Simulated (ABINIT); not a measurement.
# Refractive index and group index of cubic boron phosphide from a single oscillator

A designer who knows the refractive index of a crystal at two long wavelengths often needs it at a shorter one. The group index is needed too, since it sets the delay of a pulse and the mode spacing of a resonator. For zinc-blende boron phosphide, which is cubic and so has one index for all directions, a single oscillator can be fitted to two computed points and asked for the rest. The first attempt below contains an error, which a check exposes and which is then put right.

## From the absorption spectrum to a straight line

The Kramers–Kronig relation gives the real part of the dielectric function from the absorptive part $\varepsilon_2$. Below the edge $\varepsilon_2(E)=0$, so $\varepsilon_1=n^2$ and the integrand has no pole:

$$n^2(E)-1=\frac{2}{\pi}\int\frac{E'\varepsilon_2(E')}{E'^2-E^2}\,dE'.$$

The approximation is to gather all absorption into one line, $\varepsilon_2(E')=\tfrac{\pi}{2}E_d\,\delta(E'-E_0)$. The integral then gives the form of Wemple and DiDomenico,

$$n^2-1=\frac{E_dE_0}{E_0^2-E^2},\qquad \frac{1}{n^2-1}=\frac{E_0}{E_d}-\frac{E^2}{E_0E_d}.$$

The reciprocal is linear in $E^2$, with intercept $y_0=E_0/E_d$ and falling slope $s=1/(E_0E_d)$. Hence $E_0=\sqrt{y_0/s}$ and $E_d=1/\sqrt{y_0s}$.

What $E_0$ means for a real, broad spectrum follows from expanding the integral in $E^2$:

$$n^2-1=M_{-1}+M_{-3}E^2+\dots,\qquad M_{-r}=\frac{2}{\pi}\int E'^{-r}\varepsilon_2\,dE'.$$

The oscillator gives $E_d/E_0+E_dE^2/E_0^3+\dots$. Matching the two terms yields $E_0^2=M_{-1}/M_{-3}$, an average of $E'^2$ with weight $\varepsilon_2/E'^3$.

| quantity | symbol | value | unit | origin |
| --- | --- | --- | --- | --- |
| origin of the cell | $\text{cell}$ | measured (diffraction) | – | structure |
| k-point mesh of the calculation | $\mathbf{k}$ | 13×13×13 | – | setting of the run |
| Lorentzian broadening of the spectrum | $\eta$ | 0.05 | eV | setting of the run |
| least direct gap | $E_g^{dir}$ | 3.407 | eV | computed [1] |
| first photon energy | $E_a$ | 0.825 | eV | chosen condition |
| ε₁ there | $\varepsilon_a$ | 9.6353 | – | computed [2] |
| second photon energy | $E_b$ | 1.705 | eV | chosen condition |
| ε₁ there | $\varepsilon_b$ | 10.272 | – | computed [2] |
| photon energy of the prediction | $E_c$ | 2.53 | eV | chosen condition |
| least gap (indirect), without dipole strength at fixed ions | $E_g^{ind}$ | 1.266 | eV | computed [1] |

[1] Computed: ABINIT 10.8.3, DFT, PBE, plane waves with norm-conserving potentials (PseudoDojo), scalar-relativistic, ground state, bands on a dense mesh and velocity matrix elements.

[2] Computed: ABINIT 10.8.3, DFT, PBE, plane waves with norm-conserving potentials (PseudoDojo), scalar-relativistic, independent-particle linear optical response without local fields.

Constants: $hc$ = 1239.8 eV nm.

The edge that matters here is the direct gap. The indirect gap is much smaller, but with the ions fixed its transitions carry no dipole strength. The faint absorption tail left by the numerical broadening is neglected.

## First attempt

The crystal raises the index above its vacuum value by $n-1$. With $n=\sqrt{\varepsilon_1}$, the reciprocals at the two energies are

$$u_a=\frac{1}{\sqrt{9.6353}-1},\qquad u_b=\frac{1}{\sqrt{10.272}-1}.$$

The line through them has falling slope $s_u=(u_a-u_b)/(1.705^2-0.8250^2)$, and intercept over slope gives

$$E_0=\sqrt{\frac{u_a+s_u\times0.8250^2}{s_u}}=7.02\ \text{eV}.$$

## The check that fails

Two parameters drawn through two points must return both points. The oscillator law requires

$$\frac{n_b^2-1}{n_a^2-1}=\frac{E_0^2-E_a^2}{E_0^2-E_b^2}.$$

With 7.02 eV the right side allows a rise of about 5 per cent. The data on the left rise by about 7 per cent. Held to the first point, so stiff an oscillator would also give too low an index at 2.53 eV and too high a static limit.

The fault lies in the ordinates. The oscillator law describes the polarisation per unit field, which is $n^2-1=(n-1)(n+1)$, and the attempt used only the first factor. In a dilute gas $n+1$ stays close to 2 and the slip does no harm to $E_0$. Here $n$ is about 3 and $n+1$ itself grows with photon energy. Without that growth the dispersion looks too weak, and the oscillator is placed too high.

## The fit put right

The proper ordinates are

$$y_a=\frac{1}{9.6353-1}=0.11580,\qquad y_b=\frac{1}{10.272-1}=0.10785.$$

Slope and intercept follow:

$$s=\frac{0.11580-0.10785}{1.705^2-0.8250^2}=\frac{0.007950}{2.226}=0.003571\ \text{eV}^{-2},$$

$$y_0=0.11580+0.003571\times0.8250^2=0.11823.$$

The oscillator is therefore

$$E_0=\sqrt{\frac{0.11823}{0.003571}}=5.75\ \text{eV},\qquad E_d=\frac{1}{\sqrt{0.11823\times0.003571}}=48.7\ \text{eV}.$$

Its energy is $5.75/3.407=1.69$ times the least direct gap. At zero photon energy

$$n^2(0)=1+\frac{1}{0.11823}=9.458.$$

This is the electronic limit, without the response of the lattice.

## Closer to the edge

The third photon energy corresponds to $\lambda_c=1239.8/2.530=490.0$ nm. The index there is

$$n_c=\sqrt{1+\frac{1}{0.11823-0.003571\times2.530^2}}=\sqrt{1+\frac{1}{0.09537}}=3.389.$$

For the group index, differentiating $n^2-1=1/(y_0-sE^2)$ gives $2n\,dn/dE=2sE(n^2-1)^2$, so that

$$n_g=n+E\frac{dn}{dE}=n+\frac{(n^2-1)^2sE^2}{n}.$$

With $(3.389^2-1)^2\times0.003571=0.3926\ \text{eV}^{-2}$,

$$n_g=3.389+\frac{0.3926\times2.530^2}{3.389}=4.131.$$

| quantity | model | reference value | unit | model less reference |
| --- | --- | --- | --- | --- |
| index at the third energy, against the root of the computed ε₁ | 3.389 | 3.404 (a) | – | −0.015 (−0.4 %) |
| group index, against a centred difference of the computed index curve | 4.131 | 4.262 (a) | – | −0.13 (−3.1 %) |
| static limit, against the computed ε∞ (independent particles) | 9.458 | 9.463 (a) | – | −0.0050 (−0.1 %) |
| oscillator energy, beside the highest peak of the computed ε₂ (a related, not identical, quantity) | 5.75 | 5.775 (a) | eV | −0.025 (−0.4 %) |

(a) Full calculation, as in [2].

## Why every optical estimate is low

The references come from the same computed spectrum as the two inputs, so the comparison tests the shape of the oscillator curve. For the index at 490 nm that shape is good to half a per cent. The static limit is closer still, but it lies only a short extrapolation below the first input, which nearly contains it.

The signs of the misses can be shown. Let $x=E^2$, $y=1/(n^2-1)$ and

$$I_k=\frac{2}{\pi}\int\frac{E'\varepsilon_2}{(E'^2-x)^k}\,dE',\qquad \frac{dI_k}{dx}=kI_{k+1}.$$

Then $y=1/I_1$ and

$$\frac{d^2y}{dx^2}=\frac{2(I_2^2-I_1I_3)}{I_1^3}\le0$$

by the Cauchy–Schwarz inequality, since $\varepsilon_2$ is nowhere negative. The true curve bends below the fitted line on both sides of the two input points. The line therefore gives too small an index both at 2.53 eV and at zero. Above the second point the curve is also steeper than the line, so the group index suffers more.

The group index hides part of this failure. Its dispersive part, $n_g-n$, is $4.131-3.389$, about 0.74, from the oscillator and $4.262-3.404$, about 0.86, from the full spectrum, a shortfall of about 14 per cent. At 2.53 eV the light is only about 0.9 eV below the direct edge but about 3.2 eV below the oscillator, so the transitions near the edge count for more than one distant line can express.

The agreement of $E_0$ with the highest peak of $\varepsilon_2$ is largely fortuitous. One is a weighted average over the whole spectrum, the other a single feature of it.

For a real crystal the reference has its own errors. The semilocal functional puts the edge too low, which makes the computed dispersion too strong at a given wavelength, while excitons, absent from the calculation, bring strength back towards the edge. Phonon-assisted absorption above the indirect gap is weak and affects transparency more than the index. In the infrared, at photon energies above the lattice resonance, the polar response of the lattice lowers the index.

## The input that limits the fit

The sensitive quantity is the small difference between $y_a$ and $y_b$. An error of one per cent in $y_b$ alone changes the slope by about 14 per cent. At fixed intercept both $E_0$ and $E_d$ vary as $s^{-1/2}$, so they move by about 7 per cent. The index at 490 nm moves by only a little over one per cent. Two index values good enough to predict a third may therefore still fix the oscillator energy poorly.

Measured cost of this study's runs, whether or not they are used above (ABINIT, PBE, BP, 2 atoms, k-mesh 13×13×13, cutoff 70 Ry), on shared hosts:

| run | hardware | wall time |
| --- | --- | --- |
| SCF | 4 MPI ranks of AMD EPYC 9R45 (Zen 5) | 13 s |
| optical spectrum | 4 threads of AMD EPYC 9R45 (Zen 5) | 0.65 s |

Each time is that of one step. Some steps read the files of earlier runs, which need not all be listed here.

[Starting structures of one or more of these runs were taken from the Crystallography Open Database.]
